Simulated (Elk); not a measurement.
# CaO (Lime): optical spectra by all-electron TDDFT kernels and BSE, part 2 of 2

Wanted: ε₂ and ε(0) of CaO (Lime) at five levels, with cost.

Elk 11.2.3 (patched build); PBE with a scissors shift, linear response and BSE, all-electron APW+lo. Known limits of the many-body steps: not at the basis limit; coarse k mesh; bindings not settled in the k mesh.

So far. Step 7 (Bootstrap kernel): ε(0) = 3.89, tallest peak 7.38 at 8.26 eV. Step 8 (Adiabatic LDA kernel): ε(0) = 3.35, tallest peak 7.01 at 11.21 eV.

## Step 10: BSE

Level of this step: Bethe-Salpeter equation on PBE with a scissors shift, all-electron APW+lo (Elk).

Light makes an electron and a hole together. The Bethe-Salpeter equation adds their screened attraction and their exchange, in a window of bands around the gap.

The input, elk.in:

```
tasks
  185
  186
  187

xctype
  20

rgkmax
  8.5

gmaxvr
  18.0

lmaxapw
  10

lmaxo
  8

nxlo
  2

lorbcnd
  .true.

autolinengy
  .true.

tshift
  .false.

ngridk
  4 4 4

vkloff
  0.05 0.15 0.25

nempty
  10

swidth
  0.00551

scissor
  0.06721

gmaxrf
  2.5

wplot
  297 100 0
  0.0 0.5462

optcomp
  1 1
  2 2
  3 3

nvbse
  3

ncbse
  3

sppath
  './'

avec
  -0.0000000000 4.5476259189 4.5476259189
  4.5476259189 -0.0000000000 4.5476259189
  4.5476259189 4.5476259189 -0.0000000000

atoms
  2
  'Ca.in'
  1
  0.0000000000 0.0000000000 0.0000000000
  'O.in'
  1
  0.5000000000 0.5000000000 0.5000000000
```

Command:

```bash
OMP_NUM_THREADS=4 elk > log
```

Numbers of over 12 decimals in the logs are rounded to 6 here.

The program printed:

```text
┌─────────────────────────────────┐
│ Elk code version 11.2.3 started │
└─────────────────────────────────┘

Info(readinput): the functional depends on the density's gradient
 muffin-tin radial points multiplied by    2.00000
 (not where nrmtscf is given)

┌────────────────────┐
│ Current task : 185 │
└────────────────────┘

Info(writehmlbse): setting up BSE Hamiltonian matrix
Info(hmlxbse): 1 of 64 k-points
Info(hmlxbse): 2 of 64 k-points
[... further progress lines ...]

Info(writehmlbse): BSE Hamiltonian matrix written to HMLBSE.OUT

┌────────────────────┐
│ Current task : 186 │
└────────────────────┘
Info(writeevbse): diagonalising the BSE Hamiltonian matrix

Info(writeevbse):
 BSE eigenvectors and eigenvalues written to EVBSE.OUT
 BSE eigenvalues written to EIGVAL_BSE.OUT

┌────────────────────┐
│ Current task : 187 │
└────────────────────┘

Info(dielectric_bse):
 dielectric tensor written to EPSILON_BSE_ij.OUT
 for components
  i = 1, j = 1
  i = 2, j = 2
  i = 3, j = 3

┌──────────────────┐
│ Elk code stopped │
└──────────────────┘
```

The job ended after 30 s (4 threads of Arm Neoverse V1, shared host; peak memory 0.11 GiB; 2.2 min of CPU time).

ε(0) = 2.68, tallest peak 5.65 at 7.31 eV; lowest state 4.940 eV.

The ε₂, BSE has structure finer than the step of the table below, so its rows give means over 0.25 eV, whole bins alone (the curve runs from 0 to 14.8 eV). Peaks (eV: height): 5.054: 5.62, 5.805: 5.61, 7.306: 5.65, 9.008: 2.88.

Broadening 0.15 eV; scissors 1.83 eV from TB09; shifted mesh; transition window only; mean of xx, yy and zz. Limits: finite bands, cutoff and mesh; coarse k mesh; exciton not shown settled in the k mesh. The ε₂, BSE by photon energy; means over each step:

```
photon energy (eV)  ε₂, BSE
              0.25  0.00309
              0.50  0.00625
              0.75  0.00954
              1.00   0.0131
              1.25   0.0169
              1.50   0.0211
              1.75   0.0260
              2.00   0.0316
              2.25   0.0383
              2.50   0.0464
              2.75   0.0566
              3.00   0.0698
              3.25   0.0876
              3.50    0.113
              3.75    0.151
              4.00    0.215
              4.25    0.339
              4.50    0.651
              4.75     1.92
              5.00     4.93
              5.25     2.92
              5.50     2.58
              5.75     5.06
              6.00     4.51
              6.25     2.85
              6.50     2.20
              6.75     2.24
              7.00     3.06
              7.25     5.13
              7.50     4.30
              7.75     3.34
              8.00     2.71
              8.25     2.06
              8.50     1.73
              8.75     2.14
              9.00     2.77
              9.25     2.27
              9.50     2.06
              9.75     2.07
             10.00     1.96
             10.25     1.80
             10.50     1.09
             10.75    0.577
             11.00    0.344
             11.25    0.288
             11.50    0.269
             11.75    0.169
             12.00   0.0921
             12.25   0.0654
             12.50   0.0534
             12.75   0.0478
             13.00   0.0385
             13.25   0.0326
             13.50   0.0285
             13.75   0.0253
             14.00   0.0227
             14.25   0.0205
             14.50   0.0186
```

## Step 11: BSE, triplet (no exchange term)

elk.in: that of step 10 with these lines changed.

```diff
@@ -65,2 +65,5 @@
 
+hxbse
+  .false.
+
 sppath
```

Command:

```bash
OMP_NUM_THREADS=4 elk > log
```

The program printed:

```text
┌─────────────────────────────────┐
│ Elk code version 11.2.3 started │
└─────────────────────────────────┘

Info(readinput): the functional depends on the density's gradient
 muffin-tin radial points multiplied by    2.00000
 (not where nrmtscf is given)

┌────────────────────┐
│ Current task : 185 │
└────────────────────┘

Info(writehmlbse): setting up BSE Hamiltonian matrix
Info(hmldbse): 1 of 64 k-points
Info(hmldbse): 2 of 64 k-points
[... further progress lines ...]

Info(writehmlbse): BSE Hamiltonian matrix written to HMLBSE.OUT

┌────────────────────┐
│ Current task : 186 │
└────────────────────┘
Info(writeevbse): diagonalising the BSE Hamiltonian matrix

Info(writeevbse):
 BSE eigenvectors and eigenvalues written to EVBSE.OUT
 BSE eigenvalues written to EIGVAL_BSE.OUT

┌────────────────────┐
│ Current task : 187 │
└────────────────────┘

Info(dielectric_bse):
 dielectric tensor written to EPSILON_BSE_ij.OUT
 for components
  i = 1, j = 1
  i = 2, j = 2
  i = 3, j = 3

┌──────────────────┐
│ Elk code stopped │
└──────────────────┘
```

Run time: 22 s. Hardware: 4 threads; peak memory 0.11 GiB.

The lowest triplet lies at 4.917 eV; without spin-orbit coupling triplets are dark, so no spectrum is read.

## Step 12: BSE, no direct term

elk.in: that of step 11 with these lines changed.

```diff
@@ -65,3 +65,3 @@
 
-hxbse
+hdbse
   .false.
```

Command:

```bash
OMP_NUM_THREADS=4 elk > log
```

The program printed:

```text
┌─────────────────────────────────┐
│ Elk code version 11.2.3 started │
└─────────────────────────────────┘

Info(readinput): the functional depends on the density's gradient
 muffin-tin radial points multiplied by    2.00000
 (not where nrmtscf is given)

┌────────────────────┐
│ Current task : 185 │
└────────────────────┘

Info(writehmlbse): setting up BSE Hamiltonian matrix
Info(hmlxbse): 1 of 64 k-points
Info(hmlxbse): 2 of 64 k-points
[... further progress lines ...]

Info(writehmlbse): BSE Hamiltonian matrix written to HMLBSE.OUT

┌────────────────────┐
│ Current task : 186 │
└────────────────────┘
Info(writeevbse): diagonalising the BSE Hamiltonian matrix

Info(writeevbse):
 BSE eigenvectors and eigenvalues written to EVBSE.OUT
 BSE eigenvalues written to EIGVAL_BSE.OUT

┌────────────────────┐
│ Current task : 187 │
└────────────────────┘

Info(dielectric_bse):
 dielectric tensor written to EPSILON_BSE_ij.OUT
 for components
  i = 1, j = 1
  i = 2, j = 2
  i = 3, j = 3

┌──────────────────┐
│ Elk code stopped │
└──────────────────┘
```

It took 9.7 s on 4 threads; peak memory 0.11 GiB.

ε(0) = 2.29, tallest peak 4.37 at 11.31 eV; lowest state 5.932 eV.

## Step 13: BSE, fewer transitions

elk.in: that of step 12 with these lines changed.

```diff
@@ -60,9 +60,6 @@
 nvbse
-  3
+  2
 
 ncbse
-  3
-
-hdbse
-  .false.
+  2
```

Command:

```bash
OMP_NUM_THREADS=4 elk > log
```

The program printed:

```text
┌─────────────────────────────────┐
│ Elk code version 11.2.3 started │
└─────────────────────────────────┘

Info(readinput): the functional depends on the density's gradient
 muffin-tin radial points multiplied by    2.00000
 (not where nrmtscf is given)

┌────────────────────┐
│ Current task : 185 │
└────────────────────┘

Info(writehmlbse): setting up BSE Hamiltonian matrix
Info(hmlxbse): 1 of 64 k-points
Info(hmlxbse): 2 of 64 k-points
[... further progress lines ...]

Info(writehmlbse): BSE Hamiltonian matrix written to HMLBSE.OUT

┌────────────────────┐
│ Current task : 186 │
└────────────────────┘
Info(writeevbse): diagonalising the BSE Hamiltonian matrix

Info(writeevbse):
 BSE eigenvectors and eigenvalues written to EVBSE.OUT
 BSE eigenvalues written to EIGVAL_BSE.OUT

┌────────────────────┐
│ Current task : 187 │
└────────────────────┘

Info(dielectric_bse):
 dielectric tensor written to EPSILON_BSE_ij.OUT
 for components
  i = 1, j = 1
  i = 2, j = 2
  i = 3, j = 3

┌──────────────────┐
│ Elk code stopped │
└──────────────────┘
```

Elapsed: 23 s, on 4 threads; peak memory 0.11 GiB; 98 s of CPU time.

ε(0) = 2.21, tallest peak 4.80 at 7.36 eV; lowest state 4.956 eV.

## Step 14: BSE, beyond Tamm-Dancoff

elk.in: that of step 13 with these lines changed.

```diff
@@ -60,6 +60,9 @@
 nvbse
-  2
+  3
 
 ncbse
-  2
+  3
+
+bsefull
+  .true.
```

Command:

```bash
OMP_NUM_THREADS=4 elk > log
```

The program printed:

```text
┌─────────────────────────────────┐
│ Elk code version 11.2.3 started │
└─────────────────────────────────┘

Info(readinput): the functional depends on the density's gradient
 muffin-tin radial points multiplied by    2.00000
 (not where nrmtscf is given)

┌────────────────────┐
│ Current task : 185 │
└────────────────────┘

Info(writehmlbse): setting up BSE Hamiltonian matrix
Info(hmlxbse): 1 of 64 k-points
Info(hmlxbse): 2 of 64 k-points
[... further progress lines ...]

Info(writehmlbse): BSE Hamiltonian matrix written to HMLBSE.OUT

┌────────────────────┐
│ Current task : 186 │
└────────────────────┘
Info(writeevbse): diagonalising the BSE Hamiltonian matrix

Info(writeevbse):
 BSE eigenvectors and eigenvalues written to EVBSE.OUT
 BSE eigenvalues written to EIGVAL_BSE.OUT

┌────────────────────┐
│ Current task : 187 │
└────────────────────┘

Info(dielectric_bse):
 dielectric tensor written to EPSILON_BSE_ij.OUT
 for components
  i = 1, j = 1
  i = 2, j = 2
  i = 3, j = 3

┌──────────────────┐
│ Elk code stopped │
└──────────────────┘
```

The job ended after 51 s (4 threads; peak memory 0.14 GiB; 3.1 min of CPU time).

ε(0) = 2.68, tallest peak 5.66 at 7.31 eV; lowest state 4.940 eV.

## Step 15: BSE, no conduction bands

elk.in: that of step 14 with these lines changed.

```diff
@@ -63,6 +63,3 @@
 ncbse
-  3
-
-bsefull
-  .true.
+  0
```

Command:

```bash
OMP_NUM_THREADS=4 elk > log
```

The program printed:

```text
┌─────────────────────────────────┐
│ Elk code version 11.2.3 started │
└─────────────────────────────────┘

Info(readinput): the functional depends on the density's gradient
 muffin-tin radial points multiplied by    2.00000
 (not where nrmtscf is given)

┌────────────────────┐
│ Current task : 185 │
└────────────────────┘

Error(genidxbse): invalid number of valence or conduction transition states : 3 0
```

It took 0.39 s on 4 threads; peak memory 0.08 GiB.

The run stopped with an error after 0.39 s.

The program's words: Error(genidxbse): invalid number of valence or conduction transition states : 3 0

The fault put into this input: no conduction bands.

## Step 16: The spectra together

All on the shifted 4×4×4 mesh, broadened by 0.15 eV. Times are wall times on 4 threads of Arm Neoverse V1, shared host, good to a factor of about two. BSE times leave out the screening step.

| level | ε(0) | tallest peak (eV) | height | lowest state (eV) | binding (eV) | time |
| --- | --- | --- | --- | --- | --- | --- |
| independent particles | 3.43 | 11.21 | 6.95 | - | - | 1.4 s |
| RPA with local fields | 3.25 | 11.21 | 6.93 | - | - | 3.4 s |
| bootstrap kernel | 3.89 | 8.26 | 7.38 | - | - | 3.4 s |
| adiabatic LDA kernel | 3.35 | 11.21 | 7.01 | - | - | 4.2 s |
| BSE | 2.68 | 7.31 | 5.65 | 4.940 | 0.987 | 30 s |
| BSE, triplet (no exchange term) | - | - | - | 4.917 | 1.010 | 22 s |
| BSE, no direct term | 2.29 | 11.31 | 4.37 | 5.932 | -0.006 | 9.7 s |
| BSE, fewer transitions | 2.21 | 7.36 | 4.80 | 4.956 | 0.971 | 23 s |
| BSE, beyond Tamm-Dancoff | 2.68 | 7.31 | 5.66 | 4.940 | 0.987 | 51 s |

## Step 17: Outcome

| Quantity | Value |
| --- | --- |
| PBE gap | 3.66 eV |
| TB09 gap | 5.54 eV (loop not fully converged; the shift rests on it) |
| lowest exciton, BSE | 4.94 eV (not settled in the k mesh) |
| kernel nearest to BSE | bootstrap kernel |

In words: Judged by the weight under ε₂ up to 1 eV above the direct gap, bootstrap kernel comes nearest to BSE (69 % of it); the others hold 32 % (independent particles), 31 % (adiabatic LDA kernel) and 29 % (RPA with local fields). BSE puts the lowest exciton at 4.94 eV, 0.99 eV under the least direct gap on this mesh; one mesh cell's Coulomb term is 1.04 eV, so the binding is not shown settled. Local fields lower ε(0) from 3.43 to 3.25. BSE gives 2.68 from its narrow window of bands, against 2.29 without the direct term. No kernel puts its tallest peak under the direct gap; smaller peaks under it are not judged by this test. The variant «triplet (no exchange term)» moves the lowest state by −0.023 eV. The variant «no direct term» moves the lowest state by +0.993 eV. The variant «fewer transitions» moves the lowest state by +0.016 eV. The variant «beyond Tamm-Dancoff» moves the lowest state by under 1 meV. The mesh is coarse, so peak shapes are jagged and only trends between levels carry over. The shifted mesh breaks the symmetry, so axes that should agree can differ.

[Paths, hosts, dates, memory and timing lines, banners, echoed tables and standing remarks are left out of the program output.]

[Logs are printed without paths, hosts, clocks, repeated set-up lines and the standing remarks that a program may print on its own settings, such as how far it seeks lower states.]

[Runs of the session that timed out or met a known fault of the program may be left out.]

[Hosts, paths, dates, database ids (printed as entryN), source tags and the programs' standing remarks are cut or masked in the printed files.]
